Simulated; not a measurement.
## GdSi2Rh3: parallel and opposed starts

Does GdSi2Rh3 prefer parallel or opposed moments?

Main program and level: unnamed code; PBEsol with U = 6 eV on Gd f; plane-wave spin-polarised DFT, collinear, default PAW files, self-consistent single point.

Report form: the programs' logs are mostly left out.

## (1) The structure

Symmetry: P6/mmm, No. 191, hexagonal system. The conventional cell has a = 5.513 Å, b = 5.513 Å, c = 3.649 Å, α = 90.00°, β = 90.00°, γ = 120.00°. Nearest to Gd lie 6 Si at 3.18 Å and 12 Rh at 3.31 Å. Nearest to Si lie 6 Rh at 2.42 Å and 3 Gd at 3.18 Å and 3 Si at 3.18 Å. Nearest to Rh lie 4 Si at 2.42 Å and 4 Rh at 2.76 Å and 4 Gd at 3.31 Å. Farther neighbours are not listed.

## (2) Order 1, typed as ferro +

The first start has every moment pointing the same way.

Contents of input.yaml:

```yaml
crystal:
  lattice:
    - [5.5129947586, 0.0, 0.0]
    - [-2.7564973793, 4.7743935119, 0.0]
    - [0.0, 0.0, 3.6489340221]
  atoms:
    - { symbol: Gd, position: [0.0, 0.0, 0.0], spin: 7.0 }
    - { symbol: Si, position: [0.66666667, 0.33333333, 0.0] }
    - { symbol: Si, position: [0.33333333, 0.66666667, 0.0] }
    - { symbol: Rh, position: [0.5, 0.0, 0.5] }
    - { symbol: Rh, position: [0.0, 0.5, 0.5] }
    - { symbol: Rh, position: [0.5, 0.5, 0.5] }
magnetization:
  spin_polarized: true
kpoints:
  mp_grid: { grid: [8, 8, 10] }
hamiltonian:
  xc: pbesol
  hubbard: { sites: [{ species: Gd, l: f, u_eff: 6.0 }] }
scf:
  occupations: { method: fermi_dirac, width: 0.05 }
  lower_state_search: "off"
checkpoint:
  write: ground.run
  compress: false
  write_wavefunctions: false
  write_every: 100000
output:
  write_density: true
  write_potential: true
  elf: true
  volumetric_format: npy
```

Command:

```
$ dft run input.yaml --threads 4 --pin off --max-ram 8192MiB --backend cpu --events-out ev --progress --plain --runs-dir out
```

It took 11 s on 4 threads of Arm Neoverse V2, shared host; peak memory 0.83 GiB; 43 s of CPU time.

Site moment by atom:

```csv
atom,site moment (μB)
Gd1,7.08
Si2,-0.01
Si3,-0.01
Rh4,-0.04
Rh5,-0.04
Rh6,-0.04
```

The run ends ferromagnetic, with moments up to 7.08 μB.

Spin density in the ab plane at fractional z = 0.000, with atoms of Gd and Si within 0.2 Å of it.

Ten even steps from '_' (0 e/Å³) to '@' (14 e/Å³), each cell a mean:
```
**..______________________::**
____________________________..
______________________________
______________________________
______________________________
______________________________
______________________________
______________________________
______________________________
______________________________
______________________________
______________________________
----________________________..
@@==______________________..**
```
Columns run along a (5.5 Å), rows up along b (5.5 Å). Atoms in or near the plane, at fractional coordinates: Gd at (0.00, 0.00), Si at (0.67, 0.33), Si at (0.33, 0.67).

Valence density in the ab plane at fractional z = 0.000, with atoms of Gd and Si within 0.2 Å of it. It is the smooth field of the valence electrons, not physical close to the nuclei.

Ten steps, logarithmic in the rise over the least value, from '_' (0 e/Å³) to '@' (13 e/Å³), each cell a mean:
```
@@##==..__..........__..++%%@@
**==..__..::::::....__::++####
::......::::::::::..__..--====
____..::::....::::..____......
__..::::____..::....__________
....::::....::::..............
..::::::::::::......::::::::..
................::::::::::::..
..............::::..__..::::..
____..______..::::____::::..__
..::::..____..::::..::::......
++**++--......::::::::......--
%%%%**--..__....::....__..==##
@@@@**::____........__..--##@@
```
Columns run along a (5.5 Å), rows up along b (5.5 Å). Atoms in or near the plane, at fractional coordinates: Gd at (0.00, 0.00), Si at (0.67, 0.33), Si at (0.33, 0.67).

ELF in the ab plane at fractional z = 0.000, with atoms of Gd and Si within 0.2 Å of it. It is the smooth field of the valence electrons, not physical close to the nuclei.

Values, 14 rows by 15 columns, each cell a mean:
```
0.64 0.80 0.47 0.12 0.19 0.34 0.40 0.42 0.39 0.30 0.14 0.16 0.61 0.82 0.60
0.78 0.48 0.14 0.19 0.41 0.54 0.58 0.58 0.51 0.34 0.12 0.20 0.63 0.82 0.83
0.29 0.11 0.20 0.45 0.55 0.48 0.45 0.53 0.55 0.35 0.12 0.13 0.39 0.57 0.53
0.10 0.22 0.46 0.52 0.33 0.26 0.25 0.45 0.54 0.34 0.14 0.08 0.10 0.12 0.09
0.25 0.41 0.56 0.41 0.31 0.42 0.29 0.55 0.49 0.31 0.22 0.18 0.17 0.17 0.19
0.33 0.48 0.58 0.37 0.24 0.30 0.52 0.54 0.38 0.34 0.40 0.45 0.46 0.42 0.35
0.35 0.49 0.58 0.50 0.46 0.55 0.53 0.39 0.38 0.50 0.56 0.55 0.57 0.54 0.40
0.34 0.44 0.53 0.54 0.53 0.47 0.36 0.38 0.54 0.54 0.36 0.33 0.51 0.57 0.41
0.28 0.29 0.31 0.31 0.30 0.29 0.35 0.52 0.53 0.31 0.33 0.27 0.50 0.55 0.37
0.13 0.10 0.09 0.09 0.13 0.23 0.43 0.56 0.35 0.30 0.34 0.34 0.54 0.45 0.24
0.16 0.28 0.27 0.14 0.09 0.21 0.47 0.55 0.38 0.30 0.38 0.52 0.46 0.22 0.09
0.70 0.77 0.69 0.36 0.10 0.20 0.46 0.58 0.58 0.57 0.56 0.44 0.20 0.12 0.39
0.77 0.81 0.79 0.42 0.10 0.21 0.40 0.49 0.51 0.48 0.38 0.19 0.13 0.48 0.80
0.26 0.73 0.74 0.28 0.10 0.23 0.32 0.35 0.35 0.31 0.21 0.10 0.38 0.79 0.63
```
Columns run along a (5.5 Å), rows up along b (5.5 Å). Atoms in or near the plane, at fractional coordinates: Gd at (0.00, 0.00), Si at (0.67, 0.33), Si at (0.33, 0.67).

## (3) Start 2: antiferro q=(0,1/2,1/2) +−

Wavevectors q are in fractions of the reciprocal vectors of the first cell as typed.

Opposed moments come next.

The cell is doubled to 12 atoms to hold this order.

input.yaml, the sections that differ from step 2:

```yaml
crystal:
  lattice:
    - [5.5129947586, 0.0, 0.0]
    - [-5.5129947586, 9.5487870238, 0.0]
    - [-2.7564973793, 4.7743935119, 3.6489340221]
  atoms:
    - { symbol: Gd, position: [0.0, 0.0, 0.0], spin: 7.0 }
    - { symbol: Gd, position: [0.0, 0.5, 0.0], spin: -7.0 }
    - { symbol: Si, position: [0.66666667, 0.166666665, 0.0] }
    - { symbol: Si, position: [0.66666667, 0.666666665, 0.0] }
    - { symbol: Si, position: [0.33333333, 0.333333335, 0.0] }
    - { symbol: Si, position: [0.33333333, 0.833333335, 0.0] }
    - { symbol: Rh, position: [0.5, 0.75, 0.5] }
    - { symbol: Rh, position: [0.5, 0.25, 0.5] }
    - { symbol: Rh, position: [0.0, 0.0, 0.5] }
    - { symbol: Rh, position: [0.0, 0.5, 0.5] }
    - { symbol: Rh, position: [0.5, 0.0, 0.5] }
    - { symbol: Rh, position: [0.5, 0.5, 0.5] }
kpoints:
  mp_grid: { grid: [10, 10, 10] }
# magnetization, hamiltonian, scf, checkpoint: as in step 2
# output: removed
```

Wall time 2 min (4 threads); peak memory 5 GiB.

Site moment by atom:

| atom | site moment (μB) |
| --- | --- |
| Gd1 | 7.07 |
| Gd2 | -7.07 |
| Si3 | 0.00 |
| Si4 | 0.00 |
| Si5 | 0.00 |
| Si6 | 0.00 |
| Rh7 | 0.00 |
| Rh8 | 0.00 |
| Rh9 | 0.00 |
| Rh10 | 0.00 |
| Rh11 | 0.00 |
| Rh12 | 0.00 |

The run ends antiferromagnetic, with moments up to 7.07 μB, 0.388 meV an atom below the first run in free energy.

## (4) Order 3, typed as antiferro q=(0,1/2,0) +−

A self-consistent run from these starting moments shows which magnetic state they lead to.

This order needs a doubled cell of 12 atoms.

This run holds the same structure in another cell (c 6.611 → 3.649 Å, α 33.5 → 90.0°, β 114.6 → 90.0°).

input.yaml, the sections that differ from step 3:

```yaml
crystal:
  lattice:
    - [5.5129947586, 0.0, 0.0]
    - [-5.5129947586, 9.5487870238, 0.0]
    - [0.0, 0.0, 3.6489340221]
  atoms:
    - { symbol: Gd, position: [0.0, 0.0, 0.0], spin: 7.0 }
    - { symbol: Gd, position: [0.0, 0.5, 0.0], spin: -7.0 }
    - { symbol: Si, position: [0.66666667, 0.166666665, 0.0] }
    - { symbol: Si, position: [0.66666667, 0.666666665, 0.0] }
    - { symbol: Si, position: [0.33333333, 0.333333335, 0.0] }
    - { symbol: Si, position: [0.33333333, 0.833333335, 0.0] }
    - { symbol: Rh, position: [0.5, 0.0, 0.5] }
    - { symbol: Rh, position: [0.5, 0.5, 0.5] }
    - { symbol: Rh, position: [0.0, 0.25, 0.5] }
    - { symbol: Rh, position: [0.0, 0.75, 0.5] }
    - { symbol: Rh, position: [0.5, 0.25, 0.5] }
    - { symbol: Rh, position: [0.5, 0.75, 0.5] }
kpoints:
  mp_grid: { grid: [8, 4, 10] }
# magnetization, hamiltonian, scf, checkpoint: as in step 3
```

Run time: 57 s. Hardware: 4 threads; peak memory 2.7 GiB; 3.8 min of CPU time.

Site moment by atom:

```
atom  site moment (μB)
 Gd1              7.07
 Gd2             -7.07
 Si3              0.00
 Si4              0.00
 Si5              0.00
 Si6              0.00
 Rh7             -0.02
 Rh8              0.02
 Rh9              0.00
Rh10              0.00
Rh11              0.00
Rh12              0.00
```

The run ends antiferromagnetic, with moments up to 7.07 μB, 0.379 meV an atom above the first run in free energy.

## (5) Run 4 (antiferro q=(0,0,1/2) +−)

The density is converged from the given moments; the state reached depends on that start.

The cell is doubled to 12 atoms to hold this order.

This run holds the same structure in another cell (b 11.026 → 5.513 Å, c 3.649 → 7.298 Å).

input.yaml, the sections that differ from step 4:

```yaml
crystal:
  lattice:
    - [5.5129947586, 0.0, 0.0]
    - [-2.7564973793, 4.7743935119, 0.0]
    - [0.0, 0.0, 7.2978680442]
  atoms:
    - { symbol: Gd, position: [0.0, 0.0, 0.0], spin: 7.0 }
    - { symbol: Gd, position: [0.0, 0.0, 0.5], spin: -7.0 }
    - { symbol: Si, position: [0.66666667, 0.33333333, 0.0] }
    - { symbol: Si, position: [0.66666667, 0.33333333, 0.5] }
    - { symbol: Si, position: [0.33333333, 0.66666667, 0.0] }
    - { symbol: Si, position: [0.33333333, 0.66666667, 0.5] }
    - { symbol: Rh, position: [0.5, 0.0, 0.25] }
    - { symbol: Rh, position: [0.5, 0.0, 0.75] }
    - { symbol: Rh, position: [0.0, 0.5, 0.25] }
    - { symbol: Rh, position: [0.0, 0.5, 0.75] }
    - { symbol: Rh, position: [0.5, 0.5, 0.25] }
    - { symbol: Rh, position: [0.5, 0.5, 0.75] }
kpoints:
  mp_grid: { grid: [8, 8, 5] }
# magnetization, hamiltonian, scf, checkpoint: as in step 4
```

Wall time 11 s (4 threads); peak memory 1.4 GiB; 43 s of CPU time.

The run ends antiferromagnetic, with moments up to 7.07 μB, 0.623 meV an atom above the first run in free energy.

## (6) Energies of the orders

Lowest of the starts tried; no proof of the ground state. Ranking, by row:

| typed order | final state | order kept | energy over the lowest (meV an atom) | energy (meV a magnetic atom) | largest moment (μB) | net moment (μB a cell) | atoms |
| --- | --- | --- | --- | --- | --- | --- | --- |
| antiferro q=(0,1/2,1/2) +- | antiferromagnetic | yes | 0 | 0 | 7.072 | 0 | 12 |
| ferro + | ferromagnetic | yes | 0.388 | 2.33 | 7.077 | 7.065 | 6 |
| antiferro q=(0,1/2,0) +- | antiferromagnetic | yes | 0.768 | 4.606 | 7.069 | 0 | 12 |
| antiferro q=(0,0,1/2) +- | antiferromagnetic | yes | 1.012 | 6.069 | 7.066 | 0 | 12 |

## (7) Outcome

| Property | Result |
| --- | --- |
| lowest state found | antiferromagnetic (typed antiferro q=(0,1/2,1/2) +−) |
| largest site moment in that state | 7.07 μB |
| net moment a cell in that state | 0 μB |
| next state | ferromagnetic, 2.33 meV a magnetic atom higher |

**Reading.** Of the runs that finished, the antiferromagnetic state from the start «antiferro q=(0,1/2,1/2) +−» lies lowest, with moments up to 7.07 μB, 2.3 meV a magnetic atom below the next, a ferromagnetic state. The moments on Gd change by no more than 1 % between the orders, so they keep their size. These are free energies at a smearing of 0.05 eV; extrapolated to zero width the step to the next state is 3.27 meV a magnetic atom.

**Limits.** The k meshes of the cells are not all equivalent, which blurs small differences. Only free energies at a smearing of 0.05 eV are compared; with states at the Fermi level the differences shift at zero width. Only 4 distinct collinear end states were compared; further patterns, canted and longer-period orders are not in the ranking. The cell is a computed entry of a database, at its computed volume; whether it is the phase that this substance takes at low temperature was not checked, so the results belong to this structure alone. The program's own search for lower states was off in the run that this rests on. The 4f shell is half filled, so it carries no orbital moment to first order.

[Logs and program files are shortened in this print: banners, set-up blocks, solver, clock and traceback lines can be left out without a mark of their own.]

[Logs are printed without paths, hosts, clocks, repeated set-up lines and the standing remarks that a program may print on its own settings, such as how far it seeks lower states.]

[Hosts, paths, dates, database ids (printed as entryN), source tags and the programs' standing remarks are cut or masked in the printed files.]

[Where a cell is said to come from a database of computed structures, the database is the Materials Project.]
